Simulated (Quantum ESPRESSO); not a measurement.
# Core-hole calculation of the C K edge in CSO (Cm), part 3 of 4

Aim: the near-edge shape at the C K edge of CSO (Cm), and what the core hole does to it.

Quantum ESPRESSO 7.5; X-ray absorption near-edge structure, plane-wave PAW LDA, one-electron final states by a Lanczos continued fraction.

So far. Step 2 (The field without a hole): The mesh shows a gap of 4.78 eV, so the hole is first treated in a charged cell, without the excited electron. Step 3 (Spectrum without a core hole, C atom 3): Main maxima below 24 eV (height): 0.4 eV (6.22), 3.5 eV (0.76), 8.3 eV (0.88), 12.2 eV (1.01) and 16.4 eV (1.02). A K edge sees empty p states on the absorber.

## (8) Spectrum with FCH, C atom 3

The Lanczos recursion gives the spectrum without computing empty bands; each polarisation needs a run of its own on the full k mesh. xe0 is set between filled and empty states, and states below it are cut. The file of filecore holds the core orbital, taken from the hole-free data set.

File xspectra.in:

```
&input_xspectra
   calculation='xanes_dipole', edge='K'
   prefix='x', outdir='tmp', xiabs=3, xe0=-1.219
   xonly_plot=.false., x_save_file='xanes.sav'
   xniter=3000, xcheck_conv=20, xerror=0.005
   xcoordcrys=.false., xepsilon(1)=1, xepsilon(2)=0, xepsilon(3)=0
/
&plot
   xnepoint=413, xemin=-10, xemax=45, terminator=.true., cut_occ_states=.true.
   xgamma=0.4
/
&pseudos
   filecore='../C.wfc'
/
&cut_occ
   cut_desmooth=0.1, cut_stepl=0.05, cut_stepu=0.05, cut_ierror=1e-5
/
4 4 4 0 0 0
```

xspectra_1.in, as its differences from xspectra.in of step 8:

```diff
@@ -5,3 +5,3 @@
    xniter=3000, xcheck_conv=20, xerror=0.005
-   xcoordcrys=.false., xepsilon(1)=1, xepsilon(2)=0, xepsilon(3)=0
+   xcoordcrys=.false., xepsilon(1)=0, xepsilon(2)=1, xepsilon(3)=0
 /
```

xspectra_2.in, as its differences from xspectra_1.in of step 8:

```diff
@@ -5,3 +5,3 @@
    xniter=3000, xcheck_conv=20, xerror=0.005
-   xcoordcrys=.false., xepsilon(1)=0, xepsilon(2)=1, xepsilon(3)=0
+   xcoordcrys=.false., xepsilon(1)=0, xepsilon(2)=0, xepsilon(3)=1
 /
```

On the command line:

```
$ OMP_NUM_THREADS=1 mpirun --oversubscribe --bind-to none -np 4 xspectra.x -nk 4 -in xspectra.in > xspectra.out
```

Output:

```text
     [... banner and references ...]
Reading input_file

     calculation: xanes_dipole

     xepsilon  [cartesian coordinates]:   1.000000   0.000000   0.000000

     xonly_plot: FALSE
        => complete calculation: Lanczos + spectrum plot

     filecore (core-wavefunction file): ../C.wfc

     main plot parameters:
        cut_occ_states: TRUE
        gamma_mode:  constant
        -> using xgamma [eV]:  0.40
        xemin [eV]: -10.00
        xemax [eV]:  45.00
        xnepoint:  413
        xe0 [eV]:  -1.219000 (energy zero read in input file)

     WARNING: variable ef_r is obsolete

                      Reading SCF save directory: x.save

     tmp/x.save/

     Exchange-correlation= PZ
                           (   1   1   0   0   0   0   0)

     G-vector sticks info

     negative rho (up, down):  1.820E-03 0.000E+00

                           Getting the Fermi energy

     From SCF save directory:
        ehomo [eV]:   -1.5513 (highest occupied level)
        elumo [eV]:   -0.8866 (lowest occupied level)
        ef    [eV]:   -1.5513

     -> ef (in eV) will be written in x_save_file

                           Energy zero of the spectrum

     -> ef will NOT be used as energy zero of the spectrum
       (because xe0 read in input file)

     G-vector sticks info

     bravais-lattice index     =            0
     lattice parameter (alat)  =      11.2418  a.u.
     unit-cell volume          =    1582.2022 (a.u.)^3
     number of atoms/cell      =            9
     number of atomic types    =            4
     number of electrons       =        48.00
     number of Kohn-Sham states=           28
     kinetic-energy cutoff     =      47.0000  Ry
     charge density cutoff     =     400.0000  Ry
     Exchange-correlation= PZ
                           (   1   1   0   0   0   0   0)

     celldm(1)=  11.241840  celldm(2)=   0.000000  celldm(3)=   0.000000
     celldm(4)=   0.000000  celldm(5)=   0.000000  celldm(6)=   0.000000

     crystal axes: (cart. coord. in units of alat)
               a(1) = (  -0.717851   0.000000  -0.696197 )
               a(2) = (  -0.593671  -0.609835   0.696197 )
               a(3) = (  -0.593671   0.609835   0.696197 )

     reciprocal axes: (cart. coord. in units 2 pi/alat)
               b(1) = ( -0.762473  0.000000 -0.650187 )
               b(2) = ( -0.381236 -0.819894  0.393094 )
               b(3) = ( -0.381236  0.819894  0.393094 )

     ../pp/S.lda-nl-kjpaw.UPF
     Pseudo is Projector augmented-wave + core cor, Zval =  6.0
     Shape of augmentation charge: PSQ
     Using radial grid of 1151 points,  4 beta functions with:
                l(1) =   0
                l(2) =   0
                l(3) =   1
                l(4) =   1
     Q(r) pseudized with 0 coefficients

     ../pp/O.lda-n-kjpaw.UPF
     Pseudo is Projector augmented-wave + core cor, Zval =  6.0
     Shape of augmentation charge: PSQ
     Using radial grid of 1095 points,  4 beta functions with:
                l(1) =   0
[...]
Q(r) pseudized with 0 coefficients

     ../pp/C.lda-n-kjpaw-1sch.UPF
     Pseudo is Projector augmented-wave + core cor, Zval =  5.0
     Shape of augmentation charge: PSQ
     Using radial grid of 1073 points,  4 beta functions with:
[...]
Q(r) pseudized with 0 coefficients

     ../pp/C.lda-n-kjpaw.UPF
     Pseudo is Projector augmented-wave + core cor, Zval =  4.0
     Shape of augmentation charge: PSQ
     Using radial grid of 1073 points,  4 beta functions with:
[...]
l(2) =   0
                l(3) =   1
                l(4) =   1
     Q(r) pseudized with 0 coefficients

     atomic species   valence    mass     pseudopotential
     S                 6.00     1.00000     S ( 1.00)
     O                 6.00     1.00000     O ( 1.00)
     C0                5.00     1.00000     C ( 1.00)
     C                 4.00     1.00000     C ( 1.00)

      2 Sym. Ops. (no inversion) found

   Cartesian axes

[...]
k(    5) = (  -0.0953091  -0.2049736   0.0982735), wk =   0.0312500
[...]
k(   62) = (  -0.9530910  -0.4099472  -0.0945461), wk =   0.0312500
        k(   63) = (  -1.0484001  -0.2049736   0.0037274), wk =   0.0312500
        k(   64) = (  -1.1437092   0.0000000   0.1020010), wk =   0.0312500

     Dense  grid:   213851 G-vectors     FFT dimensions: (  72,  80,  80)

     Smooth grid:    68853 G-vectors     FFT dimensions: (  50,  54,  54)

     The potential is recalculated from file :
     tmp/x.save/charge-density

     negative rho (up, down):  1.820E-03 0.000E+00
     Starting wfcs are   36 atomic wfcs
     Checking if some PAW data can be deallocated...

               Reading core wavefunction file for the absorbing atom

     ../C.wfc successfully read

                              Attributing the PAW radii
                     for the absorbing atom [units: Bohr radius]

        PAW proj 1: r_paw(l= 0)= 1.80  (1.5*r_cut)
        PAW proj 2: r_paw(l= 0)= 1.80  (1.5*r_cut)
        PAW proj 3: r_paw(l= 1)= 2.10  (1.5*r_cut)
        PAW proj 4: r_paw(l= 1)= 2.10  (1.5*r_cut)

        NB: The calculation will not necessary use all these r_paw values.
            - For a edge in the electric-dipole approximation,
              only the r_paw(l=1) values are used.
            - For a K edge in the electric-quadrupole approximation,
              only the r_paw(l=2) values are used.

            - For a L2 or L3 edge in the electric-quadrupole approximation,

              all projectors (s, p and d) are used.

     init_gipaw_1: projectors nearly linearly dependent:
     ntyp =  4, l/n1/n2 =  1 2 1  0.99384611

                          Starting XANES calculation
                     in the electric dipole approximation

     Method of calculation based on the Lanczos recursion algorithm
        - STEP 1: Construction of a kpoint-dependent Lanczos basis,
          in which the Hamiltonian is tridiagonal (each 'iter'
          corresponds to the calculation of one more Lanczos vector)
        - STEP 2: Calculation of the cross-section as a continued fraction
          averaged over the k-points.

     ... Begin STEP 1 ...

        Radial transition matrix element(s) used in the calculation of the
        initial vector of the Lanczos basis (|tilde{phi}_abs> normalized)
        | For PAW proj. (l=1) #1: radial matrix element =   0.223614813
        | For PAW proj. (l=1) #2: radial matrix element =   0.258003909

NB: the    16 k-point are not all listed below because npool=  4
        |-------------------------------------------------------------
        ! k-point #     1:  (-0.0000,  0.0000,  0.0000),  0.0312,   1
        |-------------------------------------------------------------
 okvan= T
        |   Norm of the initial Lanczos vector: 0.17336232E+00
        |   Estimated error at iter     20:   0.99462273
        |   Estimated error at iter     40:   0.49772704
        |   Estimated error at iter     60:   0.25965582
        |   Estimated error at iter     80:   0.14408337
        |   Estimated error at iter    100:   0.17266075
[...]
!   => CONVERGED at iter    520 with error=  0.00286631
        |-------------------------------------------------------------
        ! k-point #     2:  (-0.0953,  0.2050,  0.0983),  0.0312,   1
        |-------------------------------------------------------------
 okvan= T
        |   Norm of the initial Lanczos vector: 0.17336237E+00
[...]
!   => CONVERGED at iter    560 with error=  0.00455301
        |-------------------------------------------------------------
     [... 13 further k-points ...]
        ! k-point #    16:  (-0.5719,  0.0000,  0.5896),  0.0312,   1
        |-------------------------------------------------------------
 okvan= T
        |   Norm of the initial Lanczos vector: 0.17336181E+00
[...]
|   Estimated error at iter    460:   0.01127927
        |   Estimated error at iter    480:   0.00933425
        |   Estimated error at iter    500:   0.00585318
        !   => CONVERGED at iter    520 with error=  0.00436194

     Results of STEP 1 successfully written in x_save_file
     x_save_file name:
     ->  xanes.sav
     x_save_file version:  2

     ... End STEP 1 ...

     ... Begin STEP 2 ...

     The spectrum is calculated using the following parameters:
        xe0 [eV]:   -1.2190
        the occupied states are elimintate from the spectrum
        xemin [eV]: -10.00
        xemax [eV]:  45.00
        xnepoint:  413
        constant broadening parameter [eV]:    0.400
        Core level energy [eV]:  -284.2
         (from electron binding energy of neutral atoms in X-ray data booklet)

     Cross-section successfully written in xanes.dat

     ... End STEP 2 ...

                                END JOB XSpectra
```

Elapsed: 3.2 min, on 4 MPI ranks of Intel Xeon Platinum 8375C at 2.90GHz (Ice Lake), shared host; peak memory 0.17 GiB; 13 min of CPU time.

The C K spectrum, C atom 3, full core hole (charged cell) (energy from the lowest empty level; intensity scaled to a mean of 1 over the first 20 eV; the points at xe0, where the cut of filled states can leave a spike, are interpolated; polarised curves are means over the symmetry-equivalent atoms):

```
E (eV)  isotropic  ε ∥ x  ε ∥ y  ε ∥ z
  -2.0       0.31   0.21   0.47   0.26
  -1.4       0.58   0.39   0.88   0.48
  -0.8       1.42   0.92   2.17   1.16
  -0.2       5.98   3.87   9.16   4.92
   0.4       6.34   4.26   9.37   5.38
   1.0       1.65   1.13   2.43   1.41
   1.6       0.68   0.49   0.96   0.59
   2.2       0.41   0.34   0.51   0.37
   2.8       0.40   0.45   0.32   0.42
   3.4       0.59   0.83   0.23   0.72
   4.0       0.45   0.62   0.18   0.55
   4.6       0.28   0.36   0.17   0.32
   5.2       0.23   0.29   0.15   0.27
   5.8       0.27   0.34   0.16   0.32
   6.4       0.35   0.45   0.21   0.40
   7.0       0.35   0.41   0.30   0.35
   7.6       0.40   0.37   0.47   0.37
   8.2       0.52   0.43   0.59   0.56
   8.8       0.65   0.54   0.74   0.68
   9.4       0.87   0.81   1.03   0.77
  10.0       1.18   1.16   1.36   1.04
  10.6       1.36   1.49   1.14   1.44
  11.2       1.23   1.33   1.01   1.34
  11.8       0.98   1.11   0.85   0.99
  12.4       0.99   1.24   0.57   1.16
  13.0       0.97   1.23   0.51   1.15
  13.6       1.05   1.29   0.66   1.18
  14.2       1.05   1.21   0.86   1.08
  14.8       1.04   1.40   0.71   1.03
  15.4       1.09   1.50   0.64   1.13
  16.0       1.09   1.38   0.61   1.27
  16.6       0.98   1.29   0.54   1.10
  17.2       0.88   1.13   0.50   1.00
  17.8       0.85   0.96   0.56   1.03
  18.4       0.93   1.03   0.55   1.21
  19.0       0.95   1.07   0.61   1.18
  19.6       0.86   0.96   0.59   1.04
  20.2       0.86   1.04   0.62   0.91
  20.8       1.00   1.39   0.62   0.99
  21.4       0.95   1.42   0.50   0.95
  22.0       0.83   1.09   0.44   0.95
  22.6       0.87   1.23   0.42   0.96
  23.2       0.98   1.33   0.50   1.12
  23.8       0.98   1.26   0.50   1.17
  24.4       0.95   1.22   0.55   1.08
  25.0       0.85   1.06   0.55   0.94
  25.6       0.81   0.95   0.58   0.91
  26.2       0.77   0.93   0.58   0.82
  26.8       0.70   0.88   0.53   0.69
  27.4       0.70   0.91   0.49   0.69
  28.0       0.67   0.83   0.47   0.71
  28.6       0.61   0.66   0.46   0.70
  29.2       0.59   0.62   0.49   0.65
  29.8       0.64   0.65   0.57   0.71
  30.4       0.58   0.52   0.61   0.61
  31.0       0.53   0.49   0.54   0.54
  31.6       0.49   0.48   0.52   0.48
```

Main maxima below 24 eV (height): 0.1 eV (8.52), 3.4 eV (0.60), 10.8 eV (1.36), 15.7 eV (1.11), 21.0 eV (1.01) and 23.4 eV (1.00). 

The hole costs E(hole) − E(ground) = 290.12 eV, and the lowest empty level of the hole cell lies at -0.89 eV, which puts the zero at 289.24 eV. One term is added: -6.67 eV, since the hole is spin-paired here and a spin-polarised one costs that much less in the free atom (computed apart). The photon energy is then 282.57 eV. The functional and the charged cell's background leave an error in such absolute values: in the free atom LDA prices this hole 2.9 eV below PBE (computed apart), and PBE is itself good to a few eV.

## (9) Another broadening

The final state's lifetime shortens with energy, so measured features broaden above the edge; the saved Lanczos coefficients are redrawn with a width that grows.

File xspectra_plot.in:

```
&input_xspectra
   calculation='xanes_dipole', edge='K'
   prefix='x', outdir='tmp', xiabs=3, xe0=-1.219
   xonly_plot=.true., x_save_file='xanes.sav'
   xniter=3000, xcheck_conv=20, xerror=0.005
   xcoordcrys=.false., xepsilon(1)=1, xepsilon(2)=0, xepsilon(3)=0
/
&plot
   xnepoint=413, xemin=-10, xemax=45, terminator=.true., cut_occ_states=.true.
   gamma_mode='variable', gamma_energy(1)=4, gamma_energy(2)=25, gamma_value(1)=0.3, gamma_value(2)=2.5
/
&pseudos
   filecore='../C.wfc'
/
&cut_occ
   cut_desmooth=0.1, cut_stepl=0.05, cut_stepu=0.05, cut_ierror=1e-5
/
4 4 4 0 0 0
```

On the command line:

```
$ OMP_NUM_THREADS=1 xspectra.x -in xspectra_plot.in > xspectra_plot.out
```

Output:

```text
     [... banner and references ...]
Reading input_file
     -------------------------------------------------------------------------

     calculation: xanes_dipole

     xonly_plot: TRUE
        => only the spectrum plot

     main plot parameters:
        cut_occ_states: TRUE
        gamma_mode:  variable
        -> first, constant up to point ( 4.00, 0.30) [eV]
        -> then, linear up to point (25.00, 2.50) [eV]
        -> finally, constant up to xemax
        xemin [eV]: -10.00
        xemax [eV]:  45.00
        xnepoint:  413
[...]
xemin [eV]: -10.00
        xemax [eV]:  45.00
        xnepoint:  413
        energy-dependent broadening parameter:
         -> first, constant up to point ( 4.00, 0.30) [eV]
         -> then, linear up to point (25.00, 2.50) [eV]
         -> finally, constant up to xemax
        Core level energy [eV]:  -284.2
         (from electron binding energy of neutral atoms in X-ray data booklet)

     Cross-section successfully written in xanes.dat

     -------------------------------------------------------------------------
                                END JOB XSpectra
     -------------------------------------------------------------------------
[key lines of the parts left out:]
Fermi level [eV]:  -1.5513
```

Run time: 4.5 s. Hardware: 1 MPI rank; peak memory 0.05 GiB.

With a Lorentzian half width 0.3 eV up to 4 eV, rising linearly to 2.5 eV at 25 eV (counted from xe0, 0.3 eV below the zero used here), the maxima are 0.1 eV (11.01), 3.4 eV (0.64) and 10.8 eV (1.10).

(Continued in part 4 of 4.)

[Banner, clock and machine lines of the logs are left out without a mark of their own.]

[Logs are printed without paths, hosts, clocks, repeated set-up lines and the standing remarks that a program may print on its own settings, such as how far it seeks lower states.]

[Hosts, paths, dates, database ids (printed as entryN), source tags and the programs' standing remarks are cut or masked in the printed files.]

[Lists of maxima count a maximum above −3 eV only where it reaches 4 % of the highest in the window and stands out from its surroundings by 2 % of it (1.5 % where it reaches 55 %); shoulders and weaker maxima are passed over, and of the rest the first, up to two pre-edge ones and the few strongest are named.]
